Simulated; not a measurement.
# O_i (4-fold void) (−1) in a 96-atom cell of SiO2 (P4_2/mnm), part 2 of 2

One charge state (−1) of a self-interstitial in SiO2 (P4_2/mnm), run in a cell of 96 host atoms with 1 O put in.

Plane-wave PAW DFT, r2SCAN; relaxation and single points of a defect supercell at fixed charge in a uniform background.

So far. Step 2 (Geometry, r2SCAN): Among the atoms that came to bonding distance: Si87–O97 1.66 Å (from 2.20).

**3. Single point**

Level of this step: plane-wave PAW DFT, r2SCAN; single point of a charged defect supercell on the structure relaxed with r2SCAN; PAW set soft_1.

Defect states can disperse in a cell of this size, so the energy is taken again at a 2×2×2 shifted mesh, on the relaxed structure. This run also reports how far each state near the gap is spread, and the spin density at the nuclei.

The sampling is now a 2×2×2 shifted mesh.

Contents of qm1_M1.point/input.yaml:

```yaml
crystal:
  checkpoint: "../qm1_M1.relax.run"
  host: checkpoint
total_charge: -1
basis:
  ecutwfc: 500
  xc_grid: 2
hamiltonian:
  xc: r2scan
  pseudopotentials: { kind: paw, paw: { folder: soft_1 } }
kpoints:
  mp_grid: { grid: [2, 2, 2], shift: [0.5, 0.5, 0.5] }
magnetization:
  spin_polarized: true
  initial_magnetization: 1
  spin_locking: { lock_magnetization: hard }
scf:
  occupations: { method: fermi_dirac, width: 0.01 }
  max_iter: 80
output:
  forces: true
  eigenvalues: true
  charged_corrections:
    epsilon: [3.41, 3.41, 3.58]
    static_epsilon: [11.6, 11.6, 9.01]
    defect_position: [0.6875, 0.4375, 0.5625]
  eigenstates: { localisation: true }
  populations: true
  efg: {}
checkpoint:
  read: "../qm1_M1.relax.run"
  write: "../qm1_M1.point.run"
  compress: false
  write_wavefunctions: false
  write_every: 100000
```

Launch:

```sh
$ dft run input.yaml --threads 4 --pin off --max-ram 15073MiB --backend cpu --events-out ev --progress --plain --runs-dir out
```

Numbers of over 12 decimals in the logs are rounded to 6 here.

The program printed:

```text
[...]
crystal.checkpoint: the structure is that of <dir>, a `relax` run, at its step 11: its result, under r2scan at a charge of -1 e; 97 atoms read, 0 with a starting moment; crystal.structure_sha256 for this input is
[...]
Crystal: 97 atoms, lattice volume = 747.688 Å³
Basis set: ecut = 500 eV, 18959 PW (Γ), exchange–correlation on 150×150×180 points (8 copies of the dense FFT grid, shifted against one another)
Bands: 357, of which v1, the nominal top of the filled ones, is band 260 counted from 1 (259 counted from 0)
Symmetry: 1 space group operations
[...]
k-points: 4 of 8 (time reversal used)
[...]
Stability of the state it starts from, as read at its close in the collinear treatment: not read, because the mixer in use, unlike msr1, does not test its closes by its own steps (another_mixer); its run was given moments
Starting moments: Σ|m| = 1 μB on 97 of 97 sites; this step starts from the density that it was given
[...]
SCF iter   7: F=-57496.225709 eV  HF=-57496.225709 eV  |F-HF|=1.70e-9  |Δ(HF+E_count)|=   4.93e-8  Δρ=1.43e-6 (↑1.22e-6 ↓1.43e-6)  dr2=2.38e-8  dr2_τ=6.55e-10  dr2_m=1.25e-9  M=1.000 μB ∫|m|=1.131 μB  ethr=1.93e-11  ⟨swp⟩=4.5  Hψ=7406  notcnv=0
SCF 1 converged in 7 iterations: F = -57496.225709 eV  dr2 = 2.38e-8
[...]
this state was not tested for a lower state beside it, because the mixer in use, unlike msr1, does not test its closes by its own steps (another_mixer; see scf.mixing.algorithm and scf.lower_state_search)
SCF converged after 7 iterations
Magnetization: 1.0000 μB (260.0000 up, 259.0000 down)
Absolute magnetization: 1.1321 μB (∫|ρ↑−ρ↓|, with the PAW one-centre terms)
[...]
Per-site moments (μB) at R_I (Å): [(-3.0182115152387105e-6, 0.721446), (1.2240915318762399e-5, 0.723290), (-4.57431529742107e-6, 0.702197), [... 94 left out ...]
Free energy (F): -57496.225709 eV
[...]
Internal energy: -57496.225709 eV  (E = F + TS)
E sigma→0 (E₀):  -57496.225709 eV
Fermi energy:    12.904076 (↑ 14.385537, ↓ 12.231450) eV
[...]
--- Forces (eV/Å), atoms counted from 1 ---
  atom   1  Si     0.00019649     0.00024642     0.00087341
  atom   2  Si     0.00086763     0.00298918     0.00280519
  [... 21 atoms left out ...]
  atom  24  O     -0.02821501     0.01994959    -0.00432551
  [... 27 atoms left out ...]
  atom  52  Si    -0.00161326     0.00817656    -0.00854171
  [... 9 atoms left out ...]
  atom  62  Si    -0.00363493    -0.00534202    -0.00651667
  [... 5 atoms left out ...]
  atom  68  O      0.02254339     0.03089415    -0.00059601
  atom  69  O      0.01775874    -0.01674229     0.01080558
  atom  70  O      0.02700461    -0.01862905    -0.00314222
  [... 12 atoms left out ...]
  atom  83  O     -0.02529488    -0.03823067    -0.00708805
  [... 1 atom left out ...]
  atom  85  Si     0.00566336    -0.00718583    -0.00985641
  [... 1 atom left out ...]
  atom  87  Si     0.00138493    -0.00235684    -0.00535446
  [... 9 atoms left out ...]
  atom  97  O      0.00449589     0.04331262     0.01340696
  max |Σ_I F_I| component: 3.62e-3 eV/Å
--- PAW observables at the nuclei: V_zz in 10²¹ V/m², potentials from the cell's mean, atoms counted from 1 ---
  [... 46 lines on atoms farther from the defect left out ...]
  atom  24  O  V_zz =   -11.482400   η = 0.1617   by run symmetry: allowed
            electrostatic potential = -626.355957 V   contact ρ = 2152.598665 e/Å³   contact ρ_s (e/Å³): all electrons -0.021795, valence -0.024506
  [... 54 lines on atoms farther from the defect left out ...]
  atom  52  Si V_zz =    -1.655052   η = 0.7388   by run symmetry: allowed
[...]
atom  62  Si V_zz =    -1.846366   η = 0.9492   by run symmetry: allowed
[...]
atom  68  O  V_zz =   -11.935478   η = 0.1512   by run symmetry: allowed
[...]
atom  69  O  V_zz =   -11.541087   η = 0.1701   by run symmetry: allowed
[...]
atom  70  O  V_zz =   -11.138195   η = 0.1978   by run symmetry: allowed
[...]
atom  83  O  V_zz =   -12.042653   η = 0.3639   by run symmetry: allowed
[...]
atom  85  Si V_zz =    -1.350634   η = 0.1220   by run symmetry: allowed
[...]
atom  87  Si V_zz =    -4.107380   η = 0.9357   by run symmetry: allowed
[...]
atom  97  O  V_zz =   -10.001072   η = 0.3517   by run symmetry: allowed
[...]
F Makov-Payne    = n/a  (the rows are of the electrons' constant alone; dft place-levels tells what screens the charge)
[...]
--- Band table (eV; the first three rows and the last of 8) ---
[...]
[... further k-points left out ...]
--- Löwdin populations: 97 sites ---
  site symbol       q [e]    m [muB]
     0     Si      2.3447    -0.0000
     1     Si      2.3473     0.0000
  [... 21 atoms left out ...]
    23      O      6.7290    -0.0016
  [... 27 atoms left out ...]
    51     Si      2.3486    -0.0004
  [... 9 atoms left out ...]
    61     Si      2.3452    -0.0009
  [... 5 atoms left out ...]
    67      O      6.7262     0.0024
    68      O      6.7339    -0.0011
    69      O      6.7290     0.0213
  [... 12 atoms left out ...]
    82      O      6.7375     0.0094
  [... 1 atom left out ...]
    84     Si      2.3451    -0.0128
  [... 1 atom left out ...]
    86     Si      2.3393    -0.0095
  [... 9 atoms left out ...]
    96      O      6.6185     0.4867
  spilling = 0.012008 (of n_electrons = 519.000000)
```

The job ended after 5 min (4 threads of Arm Neoverse V2, shared host; peak memory 6.8 GiB; 18 min of CPU time).

Reading the cycles: dr2 is the Hartree energy of the density residual (eV), the measure of convergence; HF is the Harris–Foulkes estimate of the energy, which meets the free energy F at convergence.

Under r2SCAN at a 2×2×2 shifted mesh the largest force component on this structure is 0.04 eV/Å.

States next to the filling edge at the first k-point, on the run's own zero (eigenstates.tsv). The participation number counts the atoms that a state is spread over, of 97; bands count from 0.

```tsv
spin	band	energy (eV)	occupation	participation	largest share on	share
down	253	9.338	1.00	30.0	O79	0.14
down	254	9.472	1.00	48.6	O79	0.05
down	255	9.703	1.00	14.7	O89	0.13
down	256	10.027	1.00	57.6	O97	0.04
down	257	10.202	1.00	8.2	O97	0.26
down	258	10.285	1.00	7.4	O89	0.26
down	259	14.095	0.00	2.9	O89	0.42
down	260	17.056	0.00	88.3	Si73	0.02
down	261	18.262	0.00	76.0	Si85	0.04
down	262	18.462	0.00	43.6	Si85	0.09
down	263	18.524	0.00	67.8	Si28	0.04
up	254	9.398	1.00	37.9	O79	0.08
up	255	9.530	1.00	47.5	O83	0.06
up	256	9.922	1.00	13.3	O97	0.18
up	257	10.027	1.00	17.5	O89	0.13
up	258	10.111	1.00	17.4	O22	0.16
up	259	11.715	1.00	3.2	O97	0.39
up	260	17.045	0.00	88.2	Si85	0.02
up	261	18.255	0.00	73.0	Si85	0.04
up	262	18.447	0.00	41.8	Si85	0.09
up	263	18.516	0.00	63.8	Si16	0.04
up	264	18.567	0.00	62.7	Si73	0.04
```

Under r2SCAN at the first k-point of a 2×2×2 shifted mesh, the highest filled state is spin up, spread over 3 of 97 atoms, and the lowest empty one, 2.38 eV above it, is spin down, spread over 3 of 97 atoms.

Löwdin populations of the atoms near the centre, and their excess over far atoms of the same element, which can also hold differences between inequivalent host sites (the log counts sites from 0):

```tsv
atom	distance from the centre (Å)	electrons	excess
O97	0.80	6.619	-0.121
O68	1.68	6.726	-0.013
O83	1.88	6.737	-0.002
O70	1.88	6.729	-0.010
Si85	2.09	2.345	-0.001
Si87	2.16	2.339	-0.007
Si52	2.20	2.349	0.002
Si62	2.20	2.345	-0.001
```

The largest moments in the atoms' spheres: O89 0.40, O97 0.40, O47 0.02, O70 0.02, O83 0.01, O22 0.01 μB.

Contact couplings A = (2/3) μ0 ge μB gN μN ρs / (2S h), for each element's most abundant magnetic isotope:

```tsv
atom	isotope	distance from the centre (Å)	contact spin density (e/Å³)	A (MHz)
O97	17O	0.80	0.687	-61.7
O89	17O	2.49	0.683	-61.4
Si85	29Si	2.09	-0.196	25.8
O47	17O	4.30	0.104	-9.3
O70	17O	1.88	0.103	-9.3
Si16	29Si	2.97	-0.0614	8.1
Si87	29Si	2.16	-0.0613	8.1
O91	17O	3.03	-0.0569	5.1
O48	17O	3.62	-0.0283	2.5
O69	17O	2.49	-0.0282	2.5
```

From the caveats of place-levels on the r2SCAN run of this state at a 2×2×2 shifted mesh, each cut to its opening words:

- charge −1 (1 μB): it parts from the run at its places by a charge that spreads by about 1.6 Å along one vector (1.4 Å or more is wide), by its potential at epsilon [3.41, 3.41, [...]
- charge −1 (1 μB): its displacements don't fall off away from the defect: farther atoms stand 0.017 Å off the host's places
- charge −1 (1 μB): flagged: stability check not made

**4. Summary of results**

```
charge                                                                 : −1
total moment                                                           : 1.00 μB, locked in the input
energy gained in the first finished relaxation of this state as set up : 14.27 eV, from the start as set up
largest displacement from the places given at the start                : 0.89 Å
neighbours of O97                                                      : Si 1.66, Si 1.77, O 1.79, O 2.09, O 2.14, O 2.31 Å
highest filled state at the first k-point                              : spin up, spread over 3 of 97 atoms
lowest empty state at the first k-point                                : 2.38 eV above it, spin down, spread over 3 of 97 atoms
largest moment in an atom's sphere                                     : 0.40 μB on O89; 1 other comes within a tenth of that
largest contact hyperfine coupling                                     : -62 MHz (17O, O97)
```

What this shows: At charge −1 the cell relaxes by 14.27 eV from its start (a figure that depends in part on that start) in its first finished relaxation; after the last one (r2SCAN) atoms stand up to 0.89 Å from the places given at the start; at the first k-point the highest filled state is spread over 3 of 97 atoms and the lowest empty one lies 2.38 eV above it. place-levels (r2SCAN) holds charge −1 at 1 μB, and puts (0/−1) at 3.35 eV (no change of the lowest state) and (−1/−2) at 3.28 eV (no change of the lowest state) above the valence top, with a gap of 6.53 eV. The energy fell by 14.267 eV from the randomly displaced start; against the sites as typed, O89 ends farthest off, by 0.89 Å. O97 ends 0.80 Å from where it was put, so the defect's name tells the start alone. Against a neutral run at the same places, place-levels reads the difference in charge as wide (1.62 Å where it is widest against the cell, wide from 1.37 Å); the carrier so read can be that of either run. Limits: r2SCAN makes the gap too small and tends to spread out bound carriers.

[Logs are printed without paths, hosts, clocks, repeated set-up lines and the standing remarks that a program may print on its own settings, such as how far it seeks lower states.]

[Hosts, paths, dates, database ids (printed as entryN), source tags and the programs' standing remarks are cut or masked in the printed files.]

[A defect's name tells the site on which it was built; relaxed atoms can leave that site.]

[For some hosts the program warned that the k-mesh of the response run may be too coarse for force constants and the static dielectric constant; such warnings are not shown here.]
